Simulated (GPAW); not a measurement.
# Energy-loss spectra of LiCl at finite momentum

Wanted: the plasmon energy of LiCl and how it moves with q. The cell comes from an older database entry, whose edges can differ from later determinations, mostly by under a per cent.

Program: GPAW 26.7.0. Level of theory: DFT, PBE, plane-wave PAW (GPAW data sets), scalar-relativistic, RPA, finite momentum transfer. Results are calculated unless marked as measured.

The database entry behind the starting cell differs from later determinations by our own check (0.1 to 0.3 % short, probably kX units), so it need not match the best structure at ambient conditions.

**1. The starting structure**

Symmetry: Fm-3m, No. 225, cubic system. Conventional cell: a = 5.130 Å, b = 5.130 Å, c = 5.130 Å, α = 90.00°, β = 90.00°, γ = 90.00°. Cl has 6 Li at 2.56 Å nearest. Nearest to Li lie 6 Cl at 2.56 Å. Farther neighbours and most contacts between anions are not listed.

As a file:

```cif
data_structure
_symmetry_space_group_name_H-M 'Fm-3m'
_symmetry_Int_Tables_number 225
_cell_length_a 5.1295
_cell_length_b 5.1295
_cell_length_c 5.1295
_cell_angle_alpha 90.000
_cell_angle_beta 90.000
_cell_angle_gamma 90.000
_cell_volume 134.97
loop_
_atom_site_label
_atom_site_type_symbol
_atom_site_symmetry_multiplicity
_atom_site_Wyckoff_symbol
_atom_site_fract_x
_atom_site_fract_y
_atom_site_fract_z
_atom_site_occupancy
Cl1 Cl 4 b 0.50000 0.00000 0.00000 1
Li1 Li 4 a 0.00000 0.00000 0.00000 1
```

**2. Bands for the response**

The response needs many more empty bands than the density does.

This step: DFT, PBE, plane-wave PAW (GPAW data sets), scalar-relativistic, bands at fixed density (GPAW 26.7.0).

nscf.py reads:

```python
from ase.dft.bandgap import bandgap
from gpaw import GPAW, FermiDirac

calc = GPAW('gs.gpw').fixed_density(kpts={'size': (12, 12, 12), 'gamma': True}, nbands=37, convergence={'bands': 31},
                                    occupations=FermiDirac(0.001), txt='nscf.txt')
print('gap (eV)', bandgap(calc, output=None)[0])
print('direct gap (eV)', bandgap(calc, direct=True, output=None)[0])
print('top band over the Fermi level (eV)', min(calc.get_eigenvalues(kpt=k)[30] for k in range(len(calc.get_ibz_k_points()))) - calc.get_fermi_level())
calc.write('full.gpw', mode='all')
```

On the command line:

```console
$ OMP_NUM_THREADS=1 python nscf.py
```

Numbers of over 12 decimals in the logs are rounded to 6 here.

The program printed:

```text
Diagonalizing LCAO Hamiltonian
Converting LCAO to pw mode
convergence criteria:
- Maximum integral of absolute [eigenst]ate change: 4e-08 eV^2 / valence electron
maximum number of iterations: 150

SCF iterations
|iter     |      energy | eigst |  dens |
|iter:   1||             | +3.80 |       |
|iter:   2||             | +2.25 |       |
|iter:   3||             | +0.60 |       |
[...]
|iter:  10||             | -6.24 |       |
|iter:  11||             | -6.90 |       |
|iter:  12||             | -7.45c|       |
SCF steps: 12
  __  _  _
 | _ |_)|_||  |
 |__||  | ||/\| - 26.7.0

Versions:
  Python: 3.12.14
  ASE:    3.29.0
  Numpy:  2.5.5
  Scipy:  1.18.1
  Libxc:  7.0.0

Input parameters:
  mode=PW(ecut=500.0),
  convergence={'bands': 31},
  gpts=array([20, 20, 20]),
  kpts=MonkhorstPack(size=(12, 12, 12), gamma=True),
  maxiter=150,
  nbands=37,
  occupations=Occupations(name='fermi-dirac', width=0.001, fixmagmom=False),
  parallel={},
  xc=XC(name='PBE')

--- standard output ---
gap (eV) 6.319491
direct gap (eV) 6.323527
top band over the Fermi level (eV) 40.722291
```

Run time: 41 s. Hardware: 1 thread of Arm Neoverse V1, shared host; peak memory 0.18 GiB.

This step gave:

| Item | Value |
| --- | --- |
| gap on the k-mesh | 6.319 eV |
| direct gap on the mesh | 6.324 eV |

**3. Loss at finite momentum**

At finite momentum transfer the loss function −Im 1/ε shows plasmons and single-particle transitions.

This step: DFT, PBE, plane-wave PAW (GPAW data sets), scalar-relativistic, RPA, finite momentum transfer (GPAW 26.7.0).

eels.py reads:

```python
import numpy as np
from gpaw.response.df import DielectricFunction

df = DielectricFunction('full.gpw', frequencies={'type': 'nonlinear', 'domega0': 0.03, 'omega2': 8},
                        ecut=50,
                        eta=0.15,
                        nbands=31,
                        txt='df.txt')
for i, q_c in enumerate([[0.0833333333, 0.0000000000, 0.0000000000], [0.1666666667, 0.0000000000, 0.0000000000], [0.2500000000, 0.0000000000, 0.0000000000], [0.3333333333, 0.0000000000, 0.0000000000], [0.4166666667, 0.0000000000, 0.0000000000]]):
    df.get_eels_spectrum(xc='RPA', q_c=np.array(q_c), filename=f'eels_{i}.csv')
```

On the command line:

```console
$ OMP_NUM_THREADS=1 python eels.py
```

The program printed:

```text
Using integrator: PointIntegrator
NonLinearFrequencyDescriptor(from 0.000 to 61.537 eV, 491 points)
Nonperiodic BCs:  [False False False]
Using integrator: PointIntegrator
NonLinearFrequencyDescriptor(from 0.000 to 61.537 eV, 491 points)
Nonperiodic BCs:  [False False False]

Calculating chi0 body with:
    Ground state adapter containing:
    Number of spins: 1
    Number of kpoints: 1728
    Number of irreducible kpoints: 72
    Number of completely occupied states: 4
    Number of partially occupied states: 4

    Linear response parametrization:
    q_c: [0.0833333333, 0.0, 0.0]
    Number of frequency points: 491
    Planewave cutoff: 50.0
    Number of bands: 31
    Number of planewaves: 27
    Broadening (eta): 0.15

Integrating chi0 body.

Symmetries of q_c:
    Direct symmetries (Uq -> q): 6
    Indirect symmetries (TUq -> q): 0
In total 6 allowed symmetries.

364 groups of equivalent kpoints. 78.935185% reduction.

Integral kind: spectral function
```

Elapsed: 37 s, on 1 thread; peak memory 0.19 GiB.

This step gave:

```
centre of weight of the strongest loss peak in the window : 22.49 eV
```

The loss function −Im 1/ε(q,E) has structure finer than the step of the table below, so its rows give means over 1 eV, whole bins alone (the curve runs from 0 to 36 eV). Peaks (eV: height): q = 0.18 Å⁻¹ 16.0: 1.51, 22.7: 1.99; q = 0.35 Å⁻¹ 15.9: 1.36, 22.4: 1.78; q = 0.53 Å⁻¹ 16.5: 1.16, 22.4: 1.59; q = 0.71 Å⁻¹ 16.3: 1.03, 22.3: 1.39, 30.3: 0.714; q = 0.88 Å⁻¹ 15.5: 0.824, 21.9: 1.23, 26.9: 0.996, 30.5: 0.791.

The momentum lies along (-0.58, 0.58, 0.58). Loss function −Im 1/ε(q,E) against energy loss; means over each step:

```
energy loss (eV)  q = 0.18 Å⁻¹  q = 0.35 Å⁻¹  q = 0.53 Å⁻¹  q = 0.71 Å⁻¹  q = 0.88 Å⁻¹
               1        7.0e-4        6.6e-4        5.9e-4        5.2e-4        4.5e-4
               2       0.00145       0.00136       0.00122       0.00107        9.3e-4
               3       0.00234       0.00218       0.00195       0.00170       0.00146
               4       0.00350       0.00323       0.00285       0.00246       0.00210
               5       0.00528       0.00477       0.00410       0.00347       0.00293
               6        0.0101       0.00794       0.00627       0.00506       0.00414
               7        0.0467        0.0308        0.0156       0.00935       0.00687
               8         0.133         0.113        0.0760        0.0421        0.0222
               9         0.195         0.183         0.157         0.114        0.0702
              10         0.232         0.198         0.162         0.135         0.113
              11         0.286         0.266         0.238         0.204         0.171
              12         0.310         0.319         0.303         0.268         0.226
              13         0.343         0.335         0.344         0.354         0.364
              14         0.520         0.543         0.589         0.637         0.635
              15          1.04          1.03         0.972         0.869         0.745
              16          1.34          1.24          1.12         0.967         0.778
              17          1.22          1.13         0.984         0.805         0.643
              18          1.17          1.04         0.885         0.686         0.492
              19         0.972         0.831         0.642         0.488         0.403
              20         0.751         0.730         0.696         0.654         0.582
              21         0.882         0.921         0.969         0.955         0.887
              22          1.52          1.49          1.42          1.31          1.18
              23          1.58          1.48          1.37          1.24          1.07
              24         0.921         0.976          1.06          1.10          1.03
              25         0.695         0.739         0.786         0.841         0.897
              26         0.669         0.735         0.785         0.843         0.875
              27         0.733         0.785         0.821         0.887         0.940
              28         0.610         0.684         0.722         0.779         0.849
              29         0.548         0.590         0.623         0.661         0.700
              30         0.475         0.542         0.585         0.628         0.669
              31         0.532         0.555         0.564         0.613         0.691
              32         0.407         0.412         0.450         0.486         0.534
              33         0.253         0.247         0.271         0.305         0.350
              34         0.231         0.202         0.195         0.206         0.242
              35         0.197         0.164         0.164         0.170         0.191
```

**4. Outcome**

```json
{"centre of weight of the strongest loss peak in the window (loss at finite momentum, q = 0.18 per Å)": "22.5 eV"}
```

What this shows: At q = 0.18 Å⁻¹ the loss function has distinct maxima near 16.0 eV, 18.0 eV, 22.7 eV and 26.7 eV. Loss at finite momentum: the centre of weight of the main loss peak, taken over the points above half height, moves from 22.5 eV at q = 0.18 Å⁻¹ to 22.6 eV at 0.53 Å⁻¹. Heights and fine structure depend on the k-mesh and the broadening typed. The window ends at 36 eV, and stronger loss can lie above it. Excitons are missing, and the PBE gap sets the onset of loss too low as a rule.

[Machine, clock and banner lines and Python warnings are left out of the logs.]

[Logs are printed without paths, hosts, clocks, repeated set-up lines and the standing remarks that a program may print on its own settings, such as how far it seeks lower states.]

[Hosts, paths, dates, database ids (printed as entryN), source tags and the programs' standing remarks are cut or masked in the printed files.]
